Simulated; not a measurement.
# Predicting a coupling of NiPbO3 from a short series in isotropic strain

One exchange coupling of NiPbO3 was computed for several values of isotropic strain. Fit a simple law to all rows but one, and predict the row left out.

Main program and level: unnamed code; PBEsol with U = 6 eV on Ni d; plane-wave spin-polarised DFT, collinear, default PAW files, exchange couplings from one run's states.

In doubt: warnings of the run leave room for a lower electronic state (in some of the runs), so energies may not be the lowest and differences between runs may mislead.

### 1. Set-up

The structure is trigonal, space group R3c (No. 161). Conventional cell: a = 5.392 Å, b = 5.392 Å, c = 14.017 Å, α = 90.00°, β = 90.00°, γ = 120.00°. Ni has 6 O at 2.03 to 2.11 Å nearest. Pb has 6 O at 2.15 to 2.30 Å nearest. Nearest to O lie 2 Ni at 2.03 to 2.11 Å and 2 Pb at 2.15 to 2.30 Å. Farther neighbours and most contacts between anions are not listed.

### 2. The reference run

File input.yaml:

```yaml
crystal:
  lattice:
    - [2.6960094919, 1.5565418059, 4.6723632605]
    - [-2.6960094919, 1.5565418059, 4.6723632605]
    - [0.0, -3.1130836118, 4.6723632605]
  atoms:
    - { symbol: Ni, position: [0.00176521, 0.00176521, 0.00176521], spin: 1.6 }
    - { symbol: Ni, position: [0.50176521, 0.50176521, 0.50176521], spin: -1.6 }
    - { symbol: Pb, position: [0.78610771, 0.78610771, 0.78610771] }
    - { symbol: Pb, position: [0.28610771, 0.28610771, 0.28610771] }
    - { symbol: O, position: [0.8705098, 0.62492632, 0.21572921] }
    - { symbol: O, position: [0.62492632, 0.21572921, 0.8705098] }
    - { symbol: O, position: [0.21572921, 0.8705098, 0.62492632] }
    - { symbol: O, position: [0.3705098, 0.71572921, 0.12492632] }
    - { symbol: O, position: [0.71572921, 0.12492632, 0.3705098] }
    - { symbol: O, position: [0.12492632, 0.3705098, 0.71572921] }
magnetization:
  spin_polarized: true
kpoints:
  mp_grid: { grid: [6, 6, 6] }
  band_path:
    path:
      - [0.0, 0.0, 0.0]
      - [-0.5, -0.5, -0.5]
      - [-0.5, -0.2406539565, -0.7593460435]
      - [-0.2406539565, 0.2406539565, -0.5]
      - [0.0, 0.0, -0.5]
      - [0.0, 0.0, 0.0]
      - [0.0, 0.3703269782, -0.3703269783]
    npoints: 11
hamiltonian:
  xc: pbesol
  hubbard:
    sites: [{ species: Ni, l: d, u_eff: 6.0, starting_ns: occupation_matrices }]
    projectors: ortho-atomic
scf:
  occupations: { method: fermi_dirac, width: 0.05 }
  lower_state_search: "off"
output:
  write_bands: true
  eigenstates:
    nscf_kmesh: { grid: [6, 6, 6] }
    top_band: c100
    exchange_couplings: { magnetic: [{ species: Ni }] }
checkpoint:
  read: ground.run
```

Run with:

```bash
$ dft run input.yaml --threads 4 --pin off --max-ram 15360MiB --backend cpu --events-out ev --progress --plain --runs-dir out
```

Numbers of over 12 decimals in the logs are rounded to 6 here.

Log:

```text
[...]
k-point 1 ↑: bands = [... 46 lower, 9.1789, 9.2862, 9.8423, 9.9953, 10.9327, 12.6751, 14.2675, 14.3006, ... 8 higher]
  k-point 2 ↑: bands = [... 46 lower, 9.0293, 9.1322, 9.7558, 10.1014, 11.7241, 12.6561, 14.1980, 14.2479, ... 8 higher]
  k-point 39 ↓: bands = [... 46 lower, 9.1770, 9.1770, 10.0073, 10.0073, 12.4137, 12.4295, 14.1533, 14.1533, ... 8 higher]
Occupation matrices written to <dir>
[key lines of the parts left out:]
SCF converged after 15 iterations
Magnetization: -0.0000 μB (50.0000 up, 50.0000 down)
Free energy (F): -38475.048755 eV
Fermi energy:    10.334863 eV
```

Wall time 9.3 min (4 threads of Arm Neoverse V2, shared host); peak memory 2.5 GiB.

The state is antiferromagnetic, the couplings are taken by the formula for constrained moments, and E = −Σ J_ij e_i·e_j over ordered pairs of unit vectors. The series follows the Ni–Ni pairs at 3.89 Å that are the strongest in this run. The other runs scale the cell and the atoms with it by 1 + ε, without relaxing, and converge the same order anew.

### 3. The series

| strain ε (%) | J (meV) | mean-field temperature (K) | largest moment (μB) | cheapest rotation on the mesh | gap |
| --- | --- | --- | --- | --- | --- |
| -4 | -5.933 | 268 | 1.60 | not negative | open |
| -2 | -5.12 | 229 | 1.62 | not negative | open |
| 0 | -4.424 | 196 | 1.64 | not negative | open |
| +2 | ? | ? | ? | ? | ? |
| +4 | -3.325 | 145 | 1.68 | not negative | open |

The cheapest rotation is the lowest energy of a small turn of the moments; a negative one marks a state that is not the lowest by its couplings. Wanted: J at strain ε = +2 %.

### 4. The fit

J is a net of several terms, and no law is assured; as a first guess try a power of the distance, |J| ∝ d^(−n), a straight line of ln|J| against ln(1 + ε): ln|J| = a + b ln(1 + ε), with n = −b.

| x = ln(1 + ε) | y = ln\|J\| | x − x̄ | y − ȳ | fit |
| --- | --- | --- | --- | --- |
| -0.04082 | 1.781 | -0.0354 | 0.255 | 1.782 |
| -0.02020 | 1.633 | -0.0148 | 0.108 | 1.632 |
| 0 | 1.487 | 0.00545 | -0.0385 | 1.486 |
| 0.03922 | 1.201 | 0.0447 | -0.324 | 1.202 |

With x̄ = -0.005451 and ȳ = 1.526, least squares gives b = Σ(x − x̄)(y − ȳ)/Σ(x − x̄)² = -7.239 and a = ȳ − b x̄ = 1.486. At x = 0.01980 the line gives y = 1.343, so J = -3.83 meV.

### 5. Summary of results

```yaml
j_predicted_by_the_fit: -3.83 meV
j_of_the_withheld_run: -3.83 meV
mean_field_temperature_of_the_withheld_run: 168 K
largest_moment_of_the_withheld_run: 1.66 μB
its_cheapest_rotation_and_gap: not negative, open
```

**Reading.** The fit predicts -3.83 meV, and the withheld run gave -3.83 meV: a miss of under 1 %. The line holds the rows used within 1 % of J. The mean exponent is n = 7.2; between neighbouring rows it runs from 7.1 to 7.3.

What this leaves open: Computed site moments are counted inside spheres whose size follows the cell. Atoms were strained with the cell and not relaxed. Temperatures are mean-field values for classical spins, which lie above the model's own transition. Against total energies, these couplings put the other orders at 53 meV («ferro ++», self-consistent 53) a magnetic atom above «antiferro +−» (free energies at a smearing of 0.05 eV; pairs out to 11.5 Å, the last 1 Å of which moves the sums by up to 0.013 meV; q in fractions of the reciprocal vectors of the smallest cell). The cell is a computed entry of a database, at its computed volume; whether it is the phase that this substance takes at low temperature was not checked, so the results belong to this structure alone. The program's own search for lower states was off in the run that this rests on.

[Logs and program files are shortened in this print: banners, set-up blocks, solver, clock and traceback lines can be left out without a mark of their own.]

[Logs are printed without paths, hosts, clocks, repeated set-up lines and the standing remarks that a program may print on its own settings, such as how far it seeks lower states.]

[Hosts, paths, dates, database ids (printed as entryN), source tags and the programs' standing remarks are cut or masked in the printed files.]

[Where a cell is said to come from a database of computed structures, the database is the Materials Project.]
